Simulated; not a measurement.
# Effective band structure of Be2B with a Be vacancy

How much of the parent's band structure survives the defect in Be2B with a Be vacancy?

Program: an electronic-structure code. Level of theory: DFT, PBEsol, plane-wave PAW, default files, scalar-relativistic. Results are calculated unless marked as measured.

This is a report of a sequence of runs, with most program output left out.

**1. The host crystal**

Symmetry: Fm-3m, No. 225, cubic system. The conventional cell has a = 4.670 Å, b = 4.670 Å, c = 4.670 Å, α = 90.00°, β = 90.00°, γ = 90.00°. B has 8 Be at 2.02 Å nearest. Nearest to Be lie 4 B at 2.02 Å. Farther neighbours are not listed.

**2. The host crystal**

The perfect host is the reference for the supercell.

input.yaml

```yaml
crystal:
  lattice:
    - [0.0, 2.335, 2.335]
    - [2.335, 0.0, 2.335]
    - [2.335, 2.335, 0.0]
  atoms:
    - { symbol: B, position: [0.0, 0.0, 0.0] }
    - { symbol: Be, position: [0.75, 0.75, 0.75] }
    - { symbol: Be, position: [0.25, 0.25, 0.25] }
kpoints:
  mp_grid: { grid: [8, 8, 8] }
scf:
  occupations: { method: fermi_dirac, width: 0.05 }
  n_extra_bands: 4
hamiltonian:
  xc: pbesol
  pseudopotentials: { kind: paw }
output:
  forces: true
  stress: true
```

Started as:

```sh
$ dft run input.yaml --threads 4 --pin off --max-ram 12288MiB --backend cpu --events-out ev --progress --plain --runs-dir out
```

It took 1.2 s on 4 threads of AMD EPYC 9R14 (Zen 4), shared host; peak memory 0.3 GiB; 1.6 s of CPU time.

This step gave:

- free energy: -333.1646 eV
- energy at zero smearing: -333.1626 eV
- smearing term TS: 0.004036 eV
- Fermi energy: 6.236 eV
- symmetry operations: 48
- pressure: -9.896 GPa

At this lattice the functional leaves a pressure of -9.9 GPa, which narrows the bands against the functional's own equilibrium.

The run ends at a pressure of -9.90 GPa.

**3. Relaxing the atoms**

System of this step: Be15B8. The cell holds 23 atoms: 8 B and 15 Be. Its edges and angles: a = 6.604 Å, b = 6.604 Å, c = 6.604 Å, α = 60.0°, β = 120.0°, γ = 120.0°. It derives from Be2B. How the cell was made: vacancy; removed: Be. Nearest the centre at fractional (0.875, 0.625, 0.125): B2 at 2.02 Å, B5 at 2.02 Å, B8 at 2.02 Å, B6 at 2.02 Å, Be13 at 2.33 Å, Be10 at 2.33 Å, Be16 at 2.33 Å, Be9 at 2.33 Å.

Atoms near a foreign or missing neighbour move off the ideal sites, so they are relaxed first.

input.yaml

```yaml
crystal:
  lattice:
    - [0.0, -4.67, -4.67]
    - [4.67, 4.67, 0.0]
    - [4.67, 0.0, 4.67]
  atoms:
    - { symbol: B, position: [0.5, 0.0, 0.0] }
    - { symbol: B, position: [0.5, 0.5, 0.0] }
    - { symbol: B, position: [0.5, 0.0, 0.5] }
    - { symbol: B, position: [0.5, 0.5, 0.5] }
    - { symbol: B, position: [0.0, 0.0, 0.0] }
    - { symbol: B, position: [0.0, 0.5, 0.0] }
    - { symbol: B, position: [0.0, 0.0, 0.5] }
    - { symbol: B, position: [0.0, 0.5, 0.5] }
    - { symbol: Be, position: [0.125, 0.375, 0.375] }
    - { symbol: Be, position: [0.125, 0.875, 0.375] }
    - { symbol: Be, position: [0.125, 0.375, 0.875] }
    - { symbol: Be, position: [0.125, 0.875, 0.875] }
    - { symbol: Be, position: [0.625, 0.375, 0.375] }
    - { symbol: Be, position: [0.625, 0.875, 0.375] }
    - { symbol: Be, position: [0.625, 0.375, 0.875] }
    - { symbol: Be, position: [0.625, 0.875, 0.875] }
    - { symbol: Be, position: [0.375, 0.125, 0.125] }
    - { symbol: Be, position: [0.375, 0.625, 0.125] }
    - { symbol: Be, position: [0.375, 0.125, 0.625] }
    - { symbol: Be, position: [0.375, 0.625, 0.625] }
    - { symbol: Be, position: [0.875, 0.125, 0.125] }
    - { symbol: Be, position: [0.875, 0.125, 0.625] }
    - { symbol: Be, position: [0.875, 0.625, 0.625] }
kpoints:
  mp_grid: { grid: [6, 6, 6] }
scf:
  occupations: { method: fermi_dirac, width: 0.05 }
  n_extra_bands: 24
hamiltonian:
  xc: pbesol
  pseudopotentials: { kind: paw }
output:
  forces: true
relax:
  f_tol: 0.04
  max_steps: 40
```

Elapsed: 4.1 s, on 4 threads; peak memory 0.64 GiB; 15 s of CPU time.

Relaxation path:

```csv
step,energy less that of the first step (eV),largest force component (eV/Å)
1,0.0000,0.2657
2,-0.0473,0.1430
3,-0.0639,0.0082
```

Forces are held to the 24 operations that the run works with; a distortion that breaks them can't arise in this run.

The atoms that moved most (Å):

```csv
atom,dx,dy,dz,length
B6,-0.035,-0.035,-0.035,0.061
B5,0.035,0.035,-0.035,0.061
B8,0.035,-0.035,0.035,0.061
B2,-0.035,0.035,0.035,0.061
Be23,0.000,0.015,0.000,0.015
Be21,0.000,0.000,0.015,0.015
Be20,0.000,0.000,-0.015,0.015
Be18,0.015,0.000,0.000,0.015
```

This step gave:

- free energy: -2571.9429 eV
- energy at zero smearing: -2571.9166 eV
- smearing term TS: 0.05248 eV
- Fermi energy: 5.832 eV
- symmetry operations: 24

The relaxation ends 2.8 meV an atom lower, with a largest force component of 0.0082 eV/Å.

**4. Unfolding onto the small cell**

The supercell folds the bands of 8 small cells together. Projecting each state on the small cell's wave vectors undoes that and gives the initial-state part of what angle-resolved photoemission maps, without matrix elements.

input.yaml

```yaml
crystal:
  lattice:
    - [0.0, -4.67, -4.67]
    - [4.67, 4.67, 0.0]
    - [4.67, 0.0, 4.67]
  atoms:
    - { symbol: B, position: [0.5003408297, -0.0003408297, 0.001022489] }
    - { symbol: B, position: [0.4887230489, 0.4962410163, -0.0037589837] }
    - { symbol: B, position: [0.5003408297, -0.0003408297, 0.4996591703] }
    - { symbol: B, position: [0.5003408297, 0.501022489, 0.4996591703] }
    - { symbol: B, position: [0.0037589837, 0.0112769511, -0.0037589837] }
    - { symbol: B, position: [0.0037589837, 0.4962410163, -0.0037589837] }
    - { symbol: B, position: [-0.001022489, -0.0003408297, 0.4996591703] }
    - { symbol: B, position: [0.0037589837, 0.4962410163, 0.5112769511] }
    - { symbol: Be, position: [0.1258053394, 0.3741946606, 0.3758053394] }
    - { symbol: Be, position: [0.1258053394, 0.8758053394, 0.3758053394] }
    - { symbol: Be, position: [0.125, 0.375, 0.875] }
    - { symbol: Be, position: [0.1258053394, 0.8758053394, 0.8741946606] }
    - { symbol: Be, position: [0.6241946606, 0.3741946606, 0.3758053394] }
    - { symbol: Be, position: [0.625, 0.875, 0.375] }
    - { symbol: Be, position: [0.6241946606, 0.3741946606, 0.8741946606] }
    - { symbol: Be, position: [0.6241946606, 0.8758053394, 0.8741946606] }
    - { symbol: Be, position: [0.3765574406, 0.1234425594, 0.1265574406] }
    - { symbol: Be, position: [0.3765574406, 0.6265574406, 0.1265574406] }
    - { symbol: Be, position: [0.375, 0.125, 0.625] }
    - { symbol: Be, position: [0.3765574406, 0.6265574406, 0.6234425594] }
    - { symbol: Be, position: [0.8734425594, 0.1234425594, 0.1265574406] }
    - { symbol: Be, position: [0.8734425594, 0.1234425594, 0.6234425594] }
    - { symbol: Be, position: [0.8734425594, 0.6265574406, 0.6234425594] }
kpoints:
  mp_grid: { grid: [6, 6, 6] }
scf:
  occupations: { method: fermi_dirac, width: 0.05 }
  n_extra_bands: 24
hamiltonian:
  xc: pbesol
  pseudopotentials: { kind: paw }
output:
  forces: true
  stress: true
  dos:
    projected:
      site_lists:
        B1: [0, 2, 3, 6]
        B2: [1, 4, 5, 7]
        Be9: [8, 9, 11, 12, 14, 15]
        Be11: [10]
        Be14: [13]
        Be17: [16, 17, 19, 20, 21, 22]
        Be19: [18]
    de: 0.05
    e_range: [-30, 12]
    method: { smearing: { sigma: 0.1, scheme: gaussian } }
  eigenstates:
    kpoints:
      - [0.0, 0.0, 0.0]
      - [-0.1, 0.1, 0.0]
      - [-0.2, 0.2, 0.0]
      - [-0.3, 0.3, 0.0]
      - [-0.4, 0.4, 0.0]
      - [-0.5, 0.5, 0.0]
      # [... 31 more points ...]
      - [0.0, 0.25, 0.25]
      - [0.0, 0.125, 0.125]
    e_range: [-9.0, 4.0]
    unfold: { supercell_matrix: [[-2, 0, 0], [0, 0, 2], [0, 2, 0]] }
```

Elapsed: 8.6 s, on 4 threads; peak memory 0.78 GiB.

Numbers from this step:

```yaml
smearing_term_ts: 0.05249 eV
pressure: -9.665 GPa
zero_of_energy: Fermi level
share_of_occupied_states_in_no_projected_shell: 0.0799 of the occupied states in the window
dos_at_the_fermi_level: 6.322 states/eV/cell
```

A(k,E), total over k along the path and E. Zero: Fermi level.

Ten even steps from '0' (0.0 eV⁻¹) to '9' (3.9 eV⁻¹), each cell a mean:
```
012300000000020200314852000000
003000000000100200000154000000
001400000000101200010002100000
000200000000101000000000200000
000230000002012000010000300000
000071000231001000000000100000
000029533200021000000000130002
000001452000120000001000010025
000000111000210000000000022041
000001003001110000001000002420
000000101313110000001000005510
000000000450200000000000002300
000000223234100000000200002022
000000000000000000000000020000
000000000000000000000010210000
000000000000000000000023200000
000000000110000000000000004410
000000144322000000000000030033
000000200001100000000000310000
000001000000100000000024100000
000001000000100000000020000000
000001000000100000000100000000
```
Columns: k along the path (Å⁻¹) from 0 to 6.04 (not evenly spaced); rows upwards: E (eV) from -8.7 to 1.08.

Peaks of A(k,E) at the labelled points: for each region the eleven nearest the zero at most, each over 6 % of that point's highest, less those above the energy where the solved bands run out; weight and spread sum the levels within three half widths or 0.3 eV, so near peaks share levels. Peaks of the spectral function:

```csv
point,weight on,E (eV),A (1/eV),weight near the peak,rms spread of levels (eV)
X,total,-6.8,5.259,0.854,0
X,total,-6.04,0.85,0.178,0.078
X,total,-5.88,0.423,0.178,0.078
X,total,-4.64,4.251,0.665,0
X,total,-3.76,1.776,0.275,0
X,total,-2.34,6.348,0.999,0
X,total,-1.94,5.997,0.941,0
U,total,-6.5,5.959,0.936,0
U,total,-4.32,6.029,1.729,0.134
U,total,-4.06,5.293,1.757,0.141
U,total,-3.48,0.555,0.078,0.013
U,total,-2.8,0.437,0.065,0
U,total,-2.04,0.689,0.101,0.03
U,total,-1.44,5.097,0.812,0.031
K,total,-6.5,5.959,0.936,0
K,total,-4.32,6.029,1.729,0.134
K,total,-4.06,5.293,1.757,0.141
K,total,-3.48,0.555,0.078,0.013
K,total,-2.8,0.437,0.065,0
K,total,-2.04,0.689,0.101,0.03
K,total,-1.44,5.097,0.812,0.031
L,total,-7.72,6.207,0.974,0.001
L,total,-6.8,0.712,0.109,0
L,total,-6.04,4.247,0.864,0.073
L,total,-5.88,1.673,0.864,0.073
L,total,0.58,6.696,1.247,0.023
L,total,0.98,4.612,0.704,0
W,total,-6.26,6.206,0.981,0
W,total,-3.78,7.107,2.329,0.081
W,total,-3.66,5.627,2.329,0.081
W,total,-3.32,2.713,0.725,0.134
W,total,-2.48,0.814,0.147,0.055
W,total,-1.88,0.47,0.07,0
```

The DOS has structure finer than the step of the table below, so its rows give means over 0.5 eV, whole bins alone (the curve runs from -12.6 to 7.83 eV). Peaks (eV: height): total -1.88: 12.1, 5.53: 17.1, 5.92: 11.1, 6.72: 11.7; B 2p -2.27: 6.78, -1.88: 9.40, -1.18: 7.63, -0.57: 6.09; B 2s -7.78: 3.48, -7.28: 4.42, -6.78: 5.86, -3.67: 0.955; Be 2s -7.78: 1.86, 5.12: 2.43, 5.53: 3.51, 6.72: 2.03; Be 2p* 5.12: 7.23, 5.53: 12.6, 5.92: 8.98, 6.72: 8.61.

* holds the states left over by the projection beside any projected weight of its own. DOS against E, zero at the Fermi level; means over each step; values in states/eV/cell:

| E (eV) | total | B 2p | B 2s | Be 2s | Be 2p* |
| --- | --- | --- | --- | --- | --- |
| -11.5 | 0 | 0 | 0 | 0 | 0 |
| -11.0 | 0.136 | 0.00306 | 0.0418 | 0.0899 | 7.2e-4 |
| -10.5 | 1.27 | 0.0759 | 0.403 | 0.780 | 0.00829 |
| -10.0 | 2.12 | 0.231 | 0.711 | 1.16 | 0.0186 |
| -9.5 | 2.62 | 0.373 | 0.948 | 1.26 | 0.0299 |
| -9.0 | 3.14 | 0.514 | 1.25 | 1.33 | 0.0473 |
| -8.5 | 3.54 | 0.593 | 1.58 | 1.31 | 0.0701 |
| -8.0 | 4.54 | 0.676 | 2.31 | 1.44 | 0.115 |
| -7.5 | 4.94 | 0.575 | 2.93 | 1.28 | 0.158 |
| -7.0 | 5.55 | 0.528 | 3.84 | 0.916 | 0.272 |
| -6.5 | 4.08 | 0.213 | 3.29 | 0.311 | 0.264 |
| -6.0 | 0.858 | 0.542 | 0.111 | 0.174 | 0.0302 |
| -5.5 | 2.40 | 1.65 | 0.168 | 0.483 | 0.0969 |
| -5.0 | 4.05 | 2.75 | 0.393 | 0.697 | 0.218 |
| -4.5 | 6.18 | 4.15 | 0.726 | 0.912 | 0.398 |
| -4.0 | 5.53 | 3.66 | 0.735 | 0.796 | 0.347 |
| -3.5 | 6.39 | 4.37 | 0.732 | 0.810 | 0.473 |
| -3.0 | 6.56 | 4.61 | 0.612 | 0.796 | 0.548 |
| -2.5 | 7.94 | 5.84 | 0.597 | 0.712 | 0.789 |
| -2.0 | 9.72 | 7.41 | 0.549 | 0.630 | 1.13 |
| -1.5 | 8.12 | 6.26 | 0.441 | 0.372 | 1.04 |
| -1.0 | 8.00 | 6.22 | 0.350 | 0.319 | 1.11 |
| -0.5 | 7.01 | 5.51 | 0.321 | 0.188 | 0.991 |
| 0.0 | 6.52 | 5.24 | 0.221 | 0.148 | 0.913 |
| 0.5 | 5.89 | 4.80 | 0.179 | 0.108 | 0.800 |
| 1.0 | 4.58 | 3.80 | 0.121 | 0.0548 | 0.601 |
| 1.5 | 3.02 | 2.55 | 0.0707 | 0.0368 | 0.361 |
| 2.0 | 2.33 | 2.03 | 0.0442 | 0.0141 | 0.246 |
| 2.5 | 0.918 | 0.828 | 0.0107 | 0.00209 | 0.0775 |
| 3.0 | 0.0425 | 0.0386 | 2.2e-4 | 3.0e-5 | 0.00370 |
| 3.5 | 0.215 | 0.00685 | 0.0183 | 0.00399 | 0.186 |
| 4.0 | 0.961 | 0.0210 | 0.0754 | 0.0539 | 0.811 |
| 4.5 | 2.47 | 0.0498 | 0.158 | 0.400 | 1.86 |
| 5.0 | 7.74 | 0.229 | 0.307 | 1.73 | 5.47 |
| 5.5 | 11.8 | 0.457 | 0.272 | 2.55 | 8.47 |
| 6.0 | 8.52 | 0.476 | 0.191 | 0.932 | 6.92 |
| 6.5 | 9.30 | 0.662 | 0.169 | 1.60 | 6.87 |
| 7.0 | 9.53 | 0.661 | 0.241 | 1.34 | 7.30 |
| 7.5 | 5.61 | 0.443 | 0.234 | 0.836 | 4.10 |

This run's widths, added to any smearing of the DOS itself: Gaussian 0.1 eV, Lorentzian 0.1 eV plus 0.08 an eV of depth. Table of intensity by binding energy, zero at the Fermi level; values in % of the maximum within 13 eV:

| binding energy (eV) | 21.2 eV | 100 eV | 150 eV | 1486.7 eV | 5414.7 eV |
| --- | --- | --- | --- | --- | --- |
| -1 | 2.09 | 2.01 | 1.68 | 1.06 | 0.994 |
| 0 | 37.9 | 26.3 | 19.7 | 7.80 | 6.63 |
| 1 | 79.0 | 56.4 | 42.7 | 17.7 | 15.2 |
| 2 | 91.8 | 72.0 | 56.4 | 27.7 | 24.7 |
| 3 | 62.9 | 59.3 | 49.1 | 29.9 | 27.7 |
| 4 | 52.8 | 56.7 | 48.6 | 33.1 | 31.2 |
| 5 | 38.2 | 42.4 | 36.6 | 25.3 | 23.9 |
| 6 | 17.5 | 36.1 | 34.5 | 31.5 | 31.1 |
| 7 | 29.5 | 99.9 | 99.9 | 99.6 | 99.5 |
| 8 | 25.9 | 78.5 | 77.6 | 75.0 | 74.3 |
| 9 | 18.5 | 52.0 | 50.9 | 47.9 | 47.1 |
| 10 | 11.7 | 33.1 | 32.3 | 30.0 | 29.3 |
| 11 | 4.08 | 11.6 | 11.3 | 10.5 | 10.2 |
| 12 | - | 4.00 | 3.90 | 3.62 | 3.55 |

Maxima picked by a test of local sharpness, so broad peaks and shoulders can be missing; peaks within 0.45 eV of a curve's cut are left out. Valence peaks, by row:

| photon energy (eV) | binding energy (eV) | height (% of the maximum within 13 eV) | main shell | its share (%) |
| --- | --- | --- | --- | --- |
| 21.2 | 7.2 | 29.87 | B 2s | 56.49 |
| 21.2 | 4.25 | 56.17 | B 2p | 81.78 |
| 21.2 | 3.25 | 62.23 | B 2p | 84.29 |
| 21.2 | 1.85 | 100 | B 2p | 89.54 |
| 21.2 | 1.15 | 86.59 | B 2p | 90.48 |
| 21.2 | 0.65 | 75.6 | B 2p | 90.67 |
| 21.2 | 0.15 | 63.86 | B 2p | 91.83 |
| 100 | 6.95 | 100 | B 2s | 85.07 |
| 100 | 4.25 | 59.49 | B 2p | 43.27 |
| 100 | 3.3 | 60.38 | B 2p | 48.57 |
| 100 | 2.7 | 66.1 | B 2p | 54.04 |
| 100 | 1.85 | 76.38 | B 2p | 65.68 |
| 100 | 1.2 | 62.91 | B 2p | 69.34 |
| 100 | 0.7 | 54.98 | B 2p | 69.55 |
| 150 | 6.9 | 100 | B 2s | 87.48 |
| 150 | 4.25 | 50.72 | B 2s | 43.55 |
| 150 | 3.35 | 50.43 | B 2s | 40.86 |
| 150 | 2.7 | 53.91 | B 2p | 44.5 |
| 150 | 1.85 | 59.28 | B 2p | 56.83 |
| 150 | 1.2 | 48.08 | B 2p | 60.92 |
| 150 | 0.7 | 42.01 | B 2p | 61.13 |
| 1487 | 6.9 | 100 | B 2s | 91.91 |
| 1487 | 4.25 | 34.02 | B 2s | 68.21 |
| 1487 | 2.8 | 31.34 | B 2s | 65.07 |
| 1487 | 1.9 | 27.9 | B 2s | 63.22 |
| 1487 | 1.2 | 21.05 | B 2s | 65.69 |
| 1487 | 0.7 | 18.43 | B 2s | 67.85 |
| 5415 | 6.9 | 100 | B 2s | 92.83 |
| 5415 | 4.25 | 32 | B 2s | 73.24 |
| 5415 | 2.8 | 28.85 | B 2s | 71.41 |
| 5415 | 2 | 24.72 | B 2s | 72.22 |
| 5415 | 1.2 | 18.34 | B 2s | 76.15 |
| 5415 | 0.7 | 16.09 | B 2s | 78.48 |

Shapes are the site's partial DOS without matrix elements, which overweights lines from ligand s bands. Table of intensity, B K by emission energy less the core level's binding energy, zero at the Fermi level; read off at these points:

| emission energy less the core level's binding energy (eV) | intensity, B K (% of the unpolarised maximum) |
| --- | --- |
| -12.50 | 0.408 |
| -12.25 | 0.456 |
| -12.00 | 0.516 |
| -11.75 | 0.594 |
| -11.50 | 0.701 |
| -11.25 | 0.856 |
| -11.00 | 1.09 |
| -10.75 | 1.46 |
| -10.50 | 1.97 |
| -10.25 | 2.61 |
| -10.00 | 3.33 |
| -9.75 | 4.07 |
| -9.50 | 4.81 |
| -9.25 | 5.53 |
| -9.00 | 6.23 |
| -8.75 | 6.85 |
| -8.50 | 7.48 |
| -8.25 | 8.00 |
| -8.00 | 8.24 |
| -7.75 | 8.25 |
| -7.50 | 8.18 |
| -7.25 | 8.14 |
| -7.00 | 7.76 |
| -6.75 | 7.21 |
| -6.50 | 6.87 |
| -6.25 | 7.78 |
| -6.00 | 11.2 |
| -5.75 | 16.4 |
| -5.50 | 22.3 |
| -5.25 | 29.2 |
| -5.00 | 34.9 |
| -4.75 | 40.9 |
| -4.50 | 48.1 |
| -4.25 | 51.6 |
| -4.00 | 49.5 |
| -3.75 | 50.1 |
| -3.50 | 55.5 |
| -3.25 | 59.1 |
| -3.00 | 62.0 |
| -2.75 | 70.6 |
| -2.50 | 75.6 |
| -2.25 | 81.7 |
| -2.00 | 93.6 |
| -1.75 | 98.5 |
| -1.50 | 85.0 |
| -1.25 | 84.7 |
| -1.00 | 82.4 |
| -0.75 | 77.6 |
| -0.50 | 75.1 |
| -0.25 | 67.1 |
| 0.00 | 39.4 |
| 0.25 | 8.26 |
| 0.50 | 3.15 |
| 0.75 | 2.16 |
| 1.00 | 1.67 |
| 1.25 | 1.35 |

Recipe: projected DOS times atomic cross section and asymmetry factor (unpolarised light, 54.7° from the beam), occupied states only, Fermi edge at 77 K, a Lorentzian width of 0.1 eV growing by 0.08 eV per eV of binding energy, and a resolution of 0.1 eV. Curves are cut 10 eV under the photon energy, above any shell that the free atom's threshold puts out of reach, or at the lower edge of the window: 11.2 eV at 21.2 eV, 12.6 eV at 100 eV, 12.6 eV at 150 eV, 12.6 eV at 1486.7 eV and 12.6 eV at 5414.7 eV. A star in tables and legends marks shells that hold the states left over by the projection (8.0 % of the filled ones), a stand-in for orbitals that the files don't project on. Matrix elements of the solid and inelastic losses aren't modelled, nor non-dipole terms, which matter above 3 keV.

[end of part 1 of 2]

[Logs are printed without paths, hosts, clocks, repeated set-up lines and the standing remarks that a program may print on its own settings, such as how far it seeks lower states.]

[Hosts, paths, dates, database ids (printed as entryN), source tags and the programs' standing remarks are cut or masked in the printed files.]

[Maps of the electrostatic potential energy from the program leave out the sawtooth potential of an applied field or a dipole correction, so their vacuum need not be flat; work functions include it.]
